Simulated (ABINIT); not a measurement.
# Beyond one shot: GaP (P6_3mc), part 3 of 3

How far does self-consistency move the gap of GaP (P6_3mc)?

ABINIT 10.8.3; LDA and many-body steps on it, plane waves. Known limits of the many-body steps: not at the basis limit; no spin-orbit coupling; coarse k mesh.

So far. Step 8 (evGW0, cycle 4): Against the cycle before, the gap moves by −0.003 eV. Step 11 (evGW, cycle 1): Against G0W0 in ABINIT (3×3×2 mesh, 124 bands, screening to 130.6 eV, Godby-Needs plasmon pole), the gap moves by +0.238 eV.

## 13. Screening, 3×3×2 mesh, 124 bands, screening to 130.6 eV

This step: RPA screening on LDA from quasiparticle energies, plane waves, norm-conserving pseudopotentials.

File run.abi:

```
acell 3*1.0 Angstrom
rprim 
  3.841718884622 -0.000000000005 0.000000000000
  -1.920859442307 3.327026148284 0.000000000000
  0.000000000000 0.000000000000 6.332932730000
ntypat 2
znucl 31 15
natom 4
typat 1 1 2 2
xred 
  0.666666666667 0.333333333333 0.500054490000
  0.333333333333 0.666666666667 0.000054490000
  0.666666666667 0.333333333333 0.873945510000
  0.333333333333 0.666666666667 0.373945510000
pp_dirpath "pseudos"
pseudos "Ga.upf, P.upf"
ecut 45
ngkpt 3 3 2
nshiftk 1
shiftk 0 0 0
kptopt 1
chksymbreak 0
istwfk *1
occopt 1
irdwfk 1
optdriver 3
nband 124
ecuteps 4.8
inclvkb 2
awtr 1
symchi 1
irdqps 1
gwcalctyp 10
nqptdm 5
qptdm 
  0.3333333333 0.0000000000 0.0000000000
  0.3333333333 0.3333333333 0.0000000000
  0.0000000000 0.0000000000 0.5000000000
  0.3333333333 0.0000000000 0.5000000000
  0.3333333333 0.3333333333 0.5000000000
indata_prefix "in"
outdata_prefix "out"
tmpdata_prefix "tmp"
```

File mrgscr.stdin:

```
2
merged
q0_SCR
out_SCR
1
```

Run with:

```sh
$ OMP_NUM_THREADS=1 mpirun -n 4 abinit run.abi > log; mrgscr < mrgscr.stdin
```

Numbers of over 12 decimals in the logs are rounded to 6 here.

Log:

```text
.Version 10.8.3 of ABINIT. v10.8.2 released Aug 2026.

 Symmetries : space group P6_3 m c (#186); Bravais hP (primitive hexag.)
[... echo of the input left out ...]
== DATASET  1 ==================================================================
-   mpi_nproc: 4, omp_nthreads: 1 (-1 if OMP is not activated)

--- !DatasetInfo
iteration_state: {dtset: 1, }
dimensions: {natom: 4, nkpt: 6, mband: 124, nsppol: 1, nspinor: 1, nspden: 1, mpw: 7893, }
cutoff_energies: {ecut:  45.0, pawecutdg:  -1.0, }
[...]
q-point number  1        q = ( 0.333333, 0.000000, 0.000000) [r.l.u.]
--------------------------------------------------------------------------------
[... chi0 elements left out ...]
  Average fulfillment of the sum rule on Im[epsilon] for q-point    2 :     40.56  [%]

--------------------------------------------------------------------------------
  q-point number  2        q = ( 0.333333, 0.333333, 0.000000) [r.l.u.]
--------------------------------------------------------------------------------
[... chi0 elements left out ...]
  Average fulfillment of the sum rule on Im[epsilon] for q-point    3 :     38.85  [%]

 [... 3 further q-points ...]
```

Wall time 28 s (4 MPI ranks of Intel Xeon 6975P-C (Granite Rapids), shared host); peak memory 1 GiB; 1.8 min of CPU time.

This step gave:

```yaml
plasma_frequency: 29.76 eV
plane_waves_in_the_screening_matrix: 287
```

This screening reads the quasiparticle levels of the cycle before.

## 14. evGW, cycle 2

This step: evGW on LDA, plane waves, norm-conserving pseudopotentials.

Changes to run.abi since step 13:

```diff
@@ -25,12 +25,10 @@
 irdwfk 1
-optdriver 3
+optdriver 4
 nband 124
-ecuteps 4.8
-inclvkb 2
-awtr 1
-symchi 1
-irdqps 1
 gwcalctyp 10
-nqptdm 5
-qptdm 
+ecutsigx 45
+symsigma 1
+nkptgw 6
+kptgw 
+  0.0000000000 0.0000000000 0.0000000000
   0.3333333333 0.0000000000 0.0000000000
@@ -40,2 +38,13 @@
   0.3333333333 0.3333333333 0.5000000000
+bdgw 
+  21 40
+  21 40
+  21 40
+  21 40
+  21 40
+  21 40
+ecuteps 4.8
+irdscr 1
+ppmodel 1
+irdqps 1
 indata_prefix "in"
```

Run with:

```sh
$ OMP_NUM_THREADS=1 mpirun -n 4 abinit run.abi > log
```

Log:

```text
.Version 10.8.3 of ABINIT. v10.8.2 released Aug 2026.

 Symmetries : space group P6_3 m c (#186); Bravais hP (primitive hexag.)
[... echo of the input left out ...]
== DATASET  1 ==================================================================
-   mpi_nproc: 4, omp_nthreads: 1 (-1 if OMP is not activated)

--- !DatasetInfo
iteration_state: {dtset: 1, }
dimensions: {natom: 4, nkpt: 6, mband: 124, nsppol: 1, nspinor: 1, nspden: 1, mpw: 7893, }
cutoff_energies: {ecut:  45.0, pawecutdg:  -1.0, }
[...]
.  kptgw no:  4; Maximum DeltaE = (   0.007   0.009) for band index: 17
.  kptgw no:  5; Maximum DeltaE = (   0.003   0.006) for band index: 19
.  kptgw no:  6; Maximum DeltaE = (  -0.052  -0.013) for band index: 19

== END DATASET(S) ==============================================================
================================================================================

 -outvars: echo values of variables after computation  --------
           etotal      0.0000000000E+00
            nband         124
             nkpt           6
          spgroup         186
 [... the other variables as echoed above ...]

 Calculation completed.
```

It took 3.1 min on 4 MPI ranks; peak memory 2.4 GiB.

Numbers from this step:

```yaml
quasiparticle_gap_on_the_mesh: 2.441 eV
gap_of_the_density_functional_on_the_mesh: 1.189 eV
k_of_the_valence_top: 0, 0, 0
k_of_the_conduction_bottom: 0, 0, 0
least_direct_quasiparticle_gap_on_the_computed_points: 2.441 eV
```

Against the cycle before, the gap moves by +0.007 eV.

## 15. The runs together

Times are wall times on 4 MPI ranks of Intel Xeon 6975P-C (Granite Rapids), shared host, good to a factor of about two. A run's time includes the screening step that it read.

| run | mesh | bands | screening cutoff (eV) | DFT gap (eV) | gap on the mesh (eV) | direct (eV) | ε∞ used | time |
| --- | --- | --- | --- | --- | --- | --- | --- | --- |
| G0W0 | 3×3×2 | 124 | 130.6 | 1.189 | 2.196 | 2.196 | 21.62 | 81 s |
| evGW0, cycle 1 | 3×3×2 | 124 | 130.6 | 1.189 | 2.461 | 2.461 | 21.62 | 4.6 min |
| evGW0, cycle 2 | 3×3×2 | 124 | 130.6 | 1.189 | 2.298 | 2.298 | 21.62 | 4.3 min |
| evGW0, cycle 3 | 3×3×2 | 124 | 130.6 | 1.189 | 2.320 | 2.320 | 21.62 | 4.4 min |
| evGW0, cycle 4 | 3×3×2 | 124 | 130.6 | 1.189 | 2.317 | 2.317 | 21.62 | 4.3 min |
| evGW, cycle 1 | 3×3×2 | 124 | 130.6 | 1.189 | 2.434 | 2.434 | 16.50 | 4.4 min |
| evGW, cycle 2 | 3×3×2 | 124 | 130.6 | 1.189 | 2.441 | 2.441 | 16.03 | 4.4 min |

## 16. Summary of results

| Item | Value |
| --- | --- |
| G0W0 | 2.196 eV |
| evGW0, cycle 1 | 2.461 eV |
| evGW0, cycle 2 | 2.298 eV |
| evGW0, cycle 3 | 2.320 eV |
| evGW0, cycle 4 | 2.317 eV |
| evGW, cycle 1 | 2.434 eV |
| evGW, cycle 2 | 2.441 eV |
| known limits | not at the basis limit; no spin-orbit coupling; coarse k mesh |

Only the bands that the input lists are updated; the others, empty or deep, keep the functional's energies or take a rigid shift. The evGW loop starts from the last levels of evGW0, so its cycles and time come on top of those. evGW0 ends at 2.32 eV, +0.12 eV from G0W0, after 4 cycles that took 13 min beside the first screening; the last moved the gap by 0.003 eV. evGW ends at 2.44 eV, +0.25 eV from G0W0, after 2 cycles that took 8.8 min beside the first screening; the last moved the gap by 0.007 eV. The first cycle of evGW0 takes the full correction, without the factor Z, so it overshoots the one-shot value. Bands and cutoff are finite, so the gap is not at the basis limit. The miss can reach some tenths of an eV and take either sign; the mesh is an error of its own. The 3×3×2 mesh is coarse for this cell, which bears on the long-range parts of exchange and screening. In the updated screening the q = 0 part is built from Kohn-Sham bands under a rigid shift, the other q from the quasiparticle levels. The many-body steps are scalar-relativistic: spin-orbit coupling is not in them.

[Paths, hosts, dates, memory and timing lines, banners, echoed tables and standing remarks are left out of the program output.]

[Logs are printed without paths, hosts, clocks, repeated set-up lines and the standing remarks that a program may print on its own settings, such as how far it seeks lower states.]

[Runs of the session that timed out or met a known fault of the program may be left out.]

[Hosts, paths, dates, database ids (printed as entryN), source tags and the programs' standing remarks are cut or masked in the printed files.]

[G0W0 gaps are taken among the corrected bands and points alone; a level outside them can change the order at an edge.]

[Where the unnamed code stands beside ABINIT at settings called matched, ABINIT's density can come from a denser mesh and the files from another edition; pairs whose starting gaps differed by over 0.03 eV were left out, so agreement reads better than it is.]
